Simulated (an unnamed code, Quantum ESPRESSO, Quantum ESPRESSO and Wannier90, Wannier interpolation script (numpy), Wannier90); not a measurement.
# HgPt: spin Hall conductivity from Wannier functions

How well does HgPt turn a charge current into a spin current?

Method: PBE, plane waves, spinors with spin–orbit coupling; Wannier interpolation, in Quantum ESPRESSO and Wannier90.

## 1. Set-up

Symmetry: P4/mmm, No. 123, tetragonal system. Conventional cell: a = 2.971 Å, b = 2.971 Å, c = 3.825 Å, α = 90.00°, β = 90.00°, γ = 90.00°. Hg has 8 Pt at 2.84 Å and 4 Hg at 2.97 Å nearest. Nearest to Pt lie 8 Hg at 2.84 Å and 4 Pt at 2.97 Å. Farther neighbours are not listed.

As a file:

```cif
data_structure
_symmetry_space_group_name_H-M 'P 1'
_symmetry_Int_Tables_number 1
_cell_length_a 2.9710
_cell_length_b 2.9710
_cell_length_c 3.8250
_cell_angle_alpha 90.000
_cell_angle_beta 90.000
_cell_angle_gamma 90.000
_cell_volume 33.76
loop_
_atom_site_label
_atom_site_type_symbol
_atom_site_fract_x
_atom_site_fract_y
_atom_site_fract_z
_atom_site_occupancy
Hg1 Hg 0.00000 0.00000 0.00000 1
Pt2 Pt 0.50000 0.50000 0.50000 1
```

The cell is taken from the Crystallography Open Database. 

## 2. SCF on spinors

A spin Hall current needs spin–orbit coupling here, so the states are spinors from the start. The run fixes the density and the energy scale for the windows of the Wannier step.

The input, scf.in:

```
&control
  calculation = 'scf', prefix = 'w', outdir = './tmp', pseudo_dir = './pseudo'
/
&system
  ibrav = 0, nat = 2, ntyp = 2
  ecutwfc = 71
  occupations = 'smearing', smearing = 'fd', degauss = 0.003675
  nbnd = 55
  noncolin = .true., lspinorb = .true.
/
&electrons
  conv_thr = 1e-09, mixing_beta = 0.4, mixing_mode = 'plain', electron_maxstep = 100
/
CELL_PARAMETERS angstrom
 2.97100000 0.00000000 0.00000000
 0.00000000 2.97100000 0.00000000
 0.00000000 0.00000000 3.82500000
ATOMIC_SPECIES
 Hg 1.0 Hg.upf
 Pt 1.0 Pt.upf
ATOMIC_POSITIONS crystal
 Hg 0.00000000 0.00000000 0.00000000
 Pt 0.50000000 0.50000000 0.50000000
K_POINTS automatic
 7 7 6 0 0 0
```

On the command line:

```
> OMP_NUM_THREADS=1 mpirun -n 2 pw.x -nk 2 -in scf.in > scf.out
```

The log of the run:

```text
[excerpt: banner, timings and solver notes left out]
Program PWSCF v.7.5 starts
     bravais-lattice index     =            0
     lattice parameter (alat)  =       5.6144  a.u.
     unit-cell volume          =     227.8418 (a.u.)^3
     number of atoms/cell      =            2
     number of atomic types    =            2
     number of electrons       =        38.00
     number of Kohn-Sham states=           55
     kinetic-energy cutoff     =      71.0000  Ry
     charge density cutoff     =     284.0000  Ry
     scf convergence threshold =      1.0E-09
     mixing beta               =       0.4000
     number of iterations used =            8  plain     mixing
     Exchange-correlation= PBE
                           (   1   4   3   4   0   0   0)
     Non magnetic calculation with spin-orbit
     celldm(1)=   5.614376  celldm(2)=   0.000000  celldm(3)=   0.000000
     celldm(4)=   0.000000  celldm(5)=   0.000000  celldm(6)=   0.000000
     crystal axes: (cart. coord. in units of alat)
               a(1) = (   1.000000   0.000000   0.000000 )
               a(2) = (   0.000000   1.000000   0.000000 )
               a(3) = (   0.000000   0.000000   1.287445 )
     reciprocal axes: (cart. coord. in units 2 pi/alat)
               b(1) = (  1.000000  0.000000  0.000000 )
               b(2) = (  0.000000  1.000000  0.000000 )
               b(3) = (  0.000000  0.000000  0.776732 )
     PseudoPot. # 1 for Hg read from file:
     ./pseudo/Hg.upf
     Pseudo is Norm-conserving + core correction, Zval = 20.0
     Generated using ONCVPSP code by D. R. Hamann
     PseudoPot. # 2 for Pt read from file:
     ./pseudo/Pt.upf
     Pseudo is Norm-conserving + core correction, Zval = 18.0
     Generated using ONCVPSP code by D. R. Hamann
     atomic species   valence    mass     pseudopotential
     Hg               20.00     1.00000     Hg( 1.00)
     Pt               18.00     1.00000     Pt( 1.00)
     16 Sym. Ops., with inversion, found
   Cartesian axes
     site n.     atom                  positions (alat units)
         1        Hg     tau(   1) = (   0.0000000   0.0000000   0.0000000  )
         2        Pt     tau(   2) = (   0.5000000   0.5000000   0.6437227  )
     number of k points=    40  Fermi-Dirac smearing, width (Ry)=  0.0037
                       cart. coord. in units 2pi/alat
        k(    1) = (   0.0000000   0.0000000   0.0000000), wk =   0.0034014
        k(    2) = (   0.0000000   0.0000000   0.1294553), wk =   0.0068027
[... cut ...]
   -37.3419 -37.3419 -37.2943 -37.2943 -26.7958 -26.7958 -26.7625 -26.7625
    12.3440  12.3440  12.6246  12.6246  13.5633  13.5633  13.9994  13.9994
    15.7437  15.7437  17.3445  17.3445  18.1920  18.1920  18.7430  18.7430
    19.9260  19.9260  20.9033  20.9033  21.8404  21.8404  23.4263  23.4263
    25.3867  25.3867  27.6293  27.6293  29.5418  29.5418  30.9239  30.9239
    32.0120  32.0120  32.7206  32.7206  39.6687  39.6688  40.6151
          k = 0.4286 0.4286 0.2589 (  2295 PWs)   bands (ev):
   -93.5755 -93.5755 -76.3647 -76.3647 -55.5736 -55.5736 -41.6853 -41.6853
   -37.3421 -37.3421 -37.2950 -37.2950 -26.7962 -26.7962 -26.7650 -26.7650
    12.5710  12.5710  12.8379  12.8379  13.8055  13.8055  14.6988  14.6988
    15.7306  15.7306  16.8721  16.8721  17.1536  17.1536  17.6558  17.6558
    19.8600  19.8600  21.0441  21.0441  23.2281  23.2281  24.4603  24.4603
    25.5081  25.5081  27.2190  27.2190  28.3157  28.3157  29.8395  29.8395
    31.0292  31.0292  32.3697  32.3697  40.8569  40.8570  42.3379
          k = 0.4286 0.4286-0.3884 (  2286 PWs)   bands (ev):
   -93.5755 -93.5755 -76.3646 -76.3646 -55.5736 -55.5736 -41.6852 -41.6852
   -37.3422 -37.3422 -37.2953 -37.2953 -26.7961 -26.7961 -26.7661 -26.7661
    12.7077  12.7077  12.9350  12.9350  13.9583  13.9583  15.3241  15.3241
    15.6938  15.6938  16.4907  16.4907  16.6319  16.6319  17.2440  17.2440
    19.7990  19.7990  21.0752  21.0752  23.2969  23.2969  24.8599  24.8599
    26.4586  26.4586  27.5916  27.5916  27.8602  27.8602  28.4224  28.4224
    30.6612  30.6612  31.9290  31.9290  42.5713  42.5714  43.2290
     the Fermi energy is    21.6727 ev
!    total energy              =    -595.34131740 Ry
     estimated scf accuracy    <          7.1E-10 Ry
     smearing contrib. (-TS)   =      -0.00027934 Ry
     internal energy E=F+TS    =    -595.34103806 Ry
     The total energy is F=E-TS. E is the sum of the following terms:
     one-electron contribution =    -165.81796852 Ry
     hartree contribution      =     104.45325981 Ry
     xc contribution           =    -103.20869091 Ry
     ewald contribution        =    -430.76763844 Ry
     convergence has been achieved in   9 iterations
     XML data file, charge density, pseudopotentials, collected wavefunctions
     Called by init_run:
     Called by electrons:
     Called by c_bands:
     Called by *egterg:
     Called by h_psi:
                                        0.00s GPU  (     783 calls)
     General routines
     Parallel routines
=------------------------------------------------------------------------------=
   JOB DONE.
=------------------------------------------------------------------------------=
=------------------------------------------------------------------------------=
   JOB DONE.
=------------------------------------------------------------------------------=
```

Elapsed: 79 s, on 2 MPI ranks of Arm Neoverse V1, shared host; 2.6 min of CPU time.

Read from the output:

```yaml
fermi_energy: 21.67 eV
```

The run, held to time reversal, converged; its Fermi energy lies at 21.67 eV on this program's zero.

## 3. Reference path

A path that lies mostly off the mesh serves as the test of the interpolation.

The input, bands.in:

```
&control
  calculation = 'bands', prefix = 'w', outdir = './tmp', pseudo_dir = './pseudo', verbosity = 'low'
/
&system
  ibrav = 0, nat = 2, ntyp = 2
  ecutwfc = 71
  occupations = 'smearing', smearing = 'fd', degauss = 0.003675
  nbnd = 55
  noncolin = .true., lspinorb = .true.
/
&electrons
  conv_thr = 1e-09, mixing_beta = 0.4, mixing_mode = 'plain', electron_maxstep = 100, diago_full_acc = .true.
/
CELL_PARAMETERS angstrom
 2.97100000 0.00000000 0.00000000
 0.00000000 2.97100000 0.00000000
 0.00000000 0.00000000 3.82500000
ATOMIC_SPECIES
 Hg 1.0 Hg.upf
 Pt 1.0 Pt.upf
ATOMIC_POSITIONS crystal
 Hg 0.00000000 0.00000000 0.00000000
 Pt 0.50000000 0.50000000 0.50000000
K_POINTS crystal_b
6
 0.00000000 0.00000000 0.00000000 10
 0.00000000 0.50000000 0.00000000 10
 0.50000000 0.50000000 0.00000000 10
 0.00000000 0.00000000 0.00000000 10
 0.00000000 0.00000000 0.50000000 10
 0.00000000 0.50000000 0.50000000 10
```

On the command line:

```
> OMP_NUM_THREADS=1 mpirun -n 2 pw.x -nk 2 -in bands.in > bands.out
```

The log of the run:

```text
[excerpt: banner, timings and solver notes left out]
[banner, memory and clock lines left out]
     bravais-lattice index     =            0
     lattice parameter (alat)  =       5.6144  a.u.
     unit-cell volume          =     227.8418 (a.u.)^3
     number of atoms/cell      =            2
     number of atomic types    =            2
     number of electrons       =        38.00
     number of Kohn-Sham states=           55
     kinetic-energy cutoff     =      71.0000  Ry
     charge density cutoff     =     284.0000  Ry
     Exchange-correlation= PBE
[...]
-93.5765 -93.5765 -76.3680 -76.3680 -55.5675 -55.5675 -41.6727 -41.6727
   -37.3253 -37.3253 -37.2730 -37.2730 -26.7925 -26.7925 -26.6922 -26.6922
    12.2996  12.2996  12.4541  12.4541  13.9103  13.9103  14.3298  14.3298
    15.1281  15.1281  16.9762  16.9762  17.8482  17.8482  19.4913  19.4913
    19.7842  19.7842  20.0468  20.0468  20.1225  20.1225  20.7708  20.7708
    24.2422  24.2422  24.7390  24.7390  34.3415  34.3415  34.7324  34.7324
    35.9425  35.9425  37.6409  37.6409  39.3927  39.3927  39.7838
     XML data file, pseudopotentials, collected wavefunctions
                                        0.00s GPU  (     992 calls)
                                        0.00s GPU  (     992 calls)
```

The job ended after 68 s (2 MPI ranks).

## 4. Non-self-consistent run

This interface needs every point of a uniform mesh, without symmetry, and many empty states for the outer window.

The input, nscf.in:

```
&control
  calculation = 'nscf', prefix = 'w', outdir = './tmp', pseudo_dir = './pseudo', verbosity = 'low'
/
&system
  ibrav = 0, nat = 2, ntyp = 2
  ecutwfc = 71
  occupations = 'smearing', smearing = 'fd', degauss = 0.003675
  nbnd = 90
  noncolin = .true., lspinorb = .true.
  nosym = .true., noinv = .true.
/
&electrons
  conv_thr = 1e-09, mixing_beta = 0.4, mixing_mode = 'plain', electron_maxstep = 100, diago_full_acc = .true.
/
CELL_PARAMETERS angstrom
 2.97100000 0.00000000 0.00000000
 0.00000000 2.97100000 0.00000000
 0.00000000 0.00000000 3.82500000
ATOMIC_SPECIES
 Hg 1.0 Hg.upf
 Pt 1.0 Pt.upf
ATOMIC_POSITIONS crystal
 Hg 0.00000000 0.00000000 0.00000000
 Pt 0.50000000 0.50000000 0.50000000
K_POINTS crystal
100
 0.0000000000 0.0000000000 0.0000000000 0.01000000
 0.0000000000 0.0000000000 0.2500000000 0.01000000
 0.0000000000 0.0000000000 0.5000000000 0.01000000
 ... (the rest of the uniform mesh)
```

On the command line:

```
> OMP_NUM_THREADS=1 mpirun -n 2 pw.x -nk 2 -in nscf.in > nscf.out
```

The log of the run:

```text
[excerpt: banner, timings and solver notes left out]
[banner, memory and clock lines left out]
     bravais-lattice index     =            0
     lattice parameter (alat)  =       5.6144  a.u.
     unit-cell volume          =     227.8418 (a.u.)^3
     number of atoms/cell      =            2
     number of atomic types    =            2
     number of electrons       =        38.00
     number of Kohn-Sham states=           90
     kinetic-energy cutoff     =      71.0000  Ry
     charge density cutoff     =     284.0000  Ry
[...]
Dense  grid:    18419 G-vectors     FFT dimensions: (  32,  32,  40)
     The potential is recalculated from file :
     ./tmp/w.save/charge-density
     Starting wfcs are   40 randomized atomic wfcs +   50 random wfcs
     Band Structure Calculation
     End of band structure calculation
     Number of k-points >= 100: set verbosity='high' to print the bands.
     the Fermi energy is    21.9605 ev
     (compare with:    21.6727 eV, computed in scf)
     XML data file, pseudopotentials, collected wavefunctions
                                        0.00s GPU  (    2029 calls)
                                        0.00s GPU  (    2029 calls)
```

Run time: 5.3 min. Hardware: 2 MPI ranks; 11 min of CPU time.

## 5. The interface to Wannier90

Overlaps between neighbouring points give spreads and the position operator; the spin matrices serve the spin current.

The input, pw2wan.in:

```
&inputpp
  outdir = './tmp', prefix = 'w', seedname = 'w'
  write_mmn = .true., write_amn = .true., write_spn = .true., spn_formatted = .true.
/
```

On the command line:

```
> OMP_NUM_THREADS=1 mpirun -n 2 pw2wannier90.x -in pw2wan.in > pw2wannier90.out
```

The log of the run:

```text
[excerpt: banner, timings and solver notes left out]
[banner, memory and clock lines left out]
     Reading nscf_save data
     ./tmp/w.save/
     IMPORTANT: XC functional enforced from input :
     Exchange-correlation= PBE
                           (   1   4   3   4   0   0   0)
     Any further DFT definition will be discarded
     Please, verify this is what you really want
     Reading collected, re-writing distributed wavefunctions
      Spin CASE ( non-collinear )
  Wannier mode is: standalone
  -----------------
  *** Reading nnkp
  -----------------
[...]
0.000000    0.000000    0.000000  1  1  1    1.000000
[... cut ...]
  *** Compute  A projections
  Number of local k points =      100
  AMN calculated
  ---------------
  *** Compute  M
  ---------------
  Number of local k points =      100
  MMN calculated
  ------------------
  *** Compute  Spin
  ------------------
  Number of local k points =      100
  SPIN calculated
  *** Orbital terms are not computed
  *** SHC terms are not computed
  ----------------
  *** Write bands
  ----------------
  *** Plot info is not printed
  *** Parity info is not printed
  ------------
  *** Stop pp
  ------------
     Internal routines:
     Internal routines:
```

Run time: 59 s. Hardware: 2 MPI ranks.

## 6. Wannier90

The subspace is chosen for smoothness across the zone with the frozen states kept; with no localisation steps the functions are the projections of the trial orbitals on that subspace.

The input, w.win:

```
num_wann = 36
num_bands = 74
exclude_bands = 1-16
dis_win_max = 59.02
dis_froz_max = 24.67
dis_num_iter = 100
dis_conv_tol = 1e-7
dis_mix_ratio = 0.8
num_iter = 0
conv_tol = 1e-6
conv_window = 4
num_print_cycles = 50
guiding_centres = true
spinors = true
spn_formatted = true
write_u_matrices = true
begin projections
f=0.000000,0.000000,0.000000:s;p;d
f=0.500000,0.500000,0.500000:s;p;d
end projections
begin unit_cell_cart
ang
 2.97100000 0.00000000 0.00000000
 0.00000000 2.97100000 0.00000000
 0.00000000 0.00000000 3.82500000
end unit_cell_cart
begin atoms_frac
Hg 0.00000000 0.00000000 0.00000000
Pt 0.50000000 0.50000000 0.50000000
end atoms_frac
mp_grid = 5 5 4
begin kpoints
 0.0000000000 0.0000000000 0.0000000000
 0.0000000000 0.0000000000 0.2500000000
 0.0000000000 0.0000000000 0.5000000000
 ... (the rest of the uniform mesh)
end kpoints
```

On the command line:

```
> OMP_NUM_THREADS=1 mpirun -n 2 wannier90.x w > wannier90.out
```

The log of the run:

```text
[excerpt: banners, tables of k-points and intermediate centres left out]
                                    SYSTEM
                                    ------
                              Lattice Vectors (Ang)
                    a_1     2.971000   0.000000   0.000000
                    a_2     0.000000   2.971000   0.000000
                    a_3     0.000000   0.000000   3.825000
                   Unit Cell Volume:      33.76267  (Ang^3)
                        Reciprocal-Space Vectors (Ang^-1)
                    b_1     2.114839   0.000000   0.000000
                    b_2     0.000000   2.114839   0.000000
                    b_3     0.000000   0.000000   1.642663
 *----------------------------------------------------------------------------*
 |   Site       Fractional Coordinate          Cartesian Coordinate (Ang)     |
 +----------------------------------------------------------------------------+
 | hg   1   0.00000   0.00000   0.00000   |    0.00000   0.00000   0.00000    |
 | pt   1   0.50000   0.50000   0.50000   |    1.48550   1.48550   1.91250    |
 *----------------------------------------------------------------------------*
                                ------------
                                K-POINT GRID
[... cut ...]
  WF centre and spread   18  (  0.000000,  0.000000,  0.000000 )     0.72217944
  WF centre and spread   19  (  1.485500,  1.485500,  1.912500 )     2.01686995
  WF centre and spread   20  (  1.485500,  1.485500,  1.912500 )     2.01686995
  WF centre and spread   21  (  1.485500,  1.485500,  1.912500 )     2.25882716
  WF centre and spread   22  (  1.485500,  1.485500,  1.912500 )     2.25882716
  WF centre and spread   23  (  1.485500,  1.485500,  1.912500 )     2.16452760
  WF centre and spread   24  (  1.485500,  1.485500,  1.912500 )     2.16452760
  WF centre and spread   25  (  1.485500,  1.485500,  1.912500 )     2.16452760
  WF centre and spread   26  (  1.485500,  1.485500,  1.912500 )     2.16452760
  WF centre and spread   27  (  1.485500,  1.485500,  1.912500 )     0.90093942
  WF centre and spread   28  (  1.485500,  1.485500,  1.912500 )     0.90093942
  WF centre and spread   29  (  1.485500,  1.485500,  1.912500 )     0.86182185
  WF centre and spread   30  (  1.485500,  1.485500,  1.912500 )     0.86182185
  WF centre and spread   31  (  1.485500,  1.485500,  1.912500 )     0.86182185
  WF centre and spread   32  (  1.485500,  1.485500,  1.912500 )     0.86182185
  WF centre and spread   33  (  1.485500,  1.485500,  1.912500 )     0.85472918
  WF centre and spread   34  (  1.485500,  1.485500,  1.912500 )     0.85472918
  WF centre and spread   35  (  1.485500,  1.485500,  1.912500 )     0.86961130
  WF centre and spread   36  (  1.485500,  1.485500,  1.912500 )     0.86961130
  Sum of centres and spreads ( 26.739000, 26.739000, 34.425000 )    48.18750819
         Spreads (Ang^2)       Omega I      =    27.994230107
        ================       Omega D      =     0.001086904
                               Omega OD     =    20.192191176
    Final Spread (Ang^2)       Omega Total  =    48.187508188
 Writing checkpoint file w.chk... done
 *---------------------------------------------------------------------------*
 |                               PLOTTING                                    |
 *---------------------------------------------------------------------------*
 *===========================================================================*
 *===========================================================================*
 All done: wannier90 exiting
```

Wannier90's subspace iteration was stopped at its cap, which is common practice; the check of the interpolation is the first test of the model.

This step gave:

```yaml
gauge_invariant_spread: 27.99 Å²
diagonal_spread: 0.001087 Å²
off_diagonal_spread: 20.19 Å²
total_spread: 48.19 Å²
```

(Continued in part 2 of 3.)

[Logs and program files are shortened in this print: banners, set-up blocks, solver, clock and traceback lines can be left out without a mark of their own.]

[Logs are printed without paths, hosts, clocks, repeated set-up lines and the standing remarks that a program may print on its own settings, such as how far it seeks lower states.]

[Hosts, paths, dates, database ids (printed as entryN), source tags and the programs' standing remarks are cut or masked in the printed files.]

[Where a cell is said to come from a database of computed structures, the database is the Materials Project.]

[Lattice constants of own cells that a recipe calls measured were typed without a cited source.]
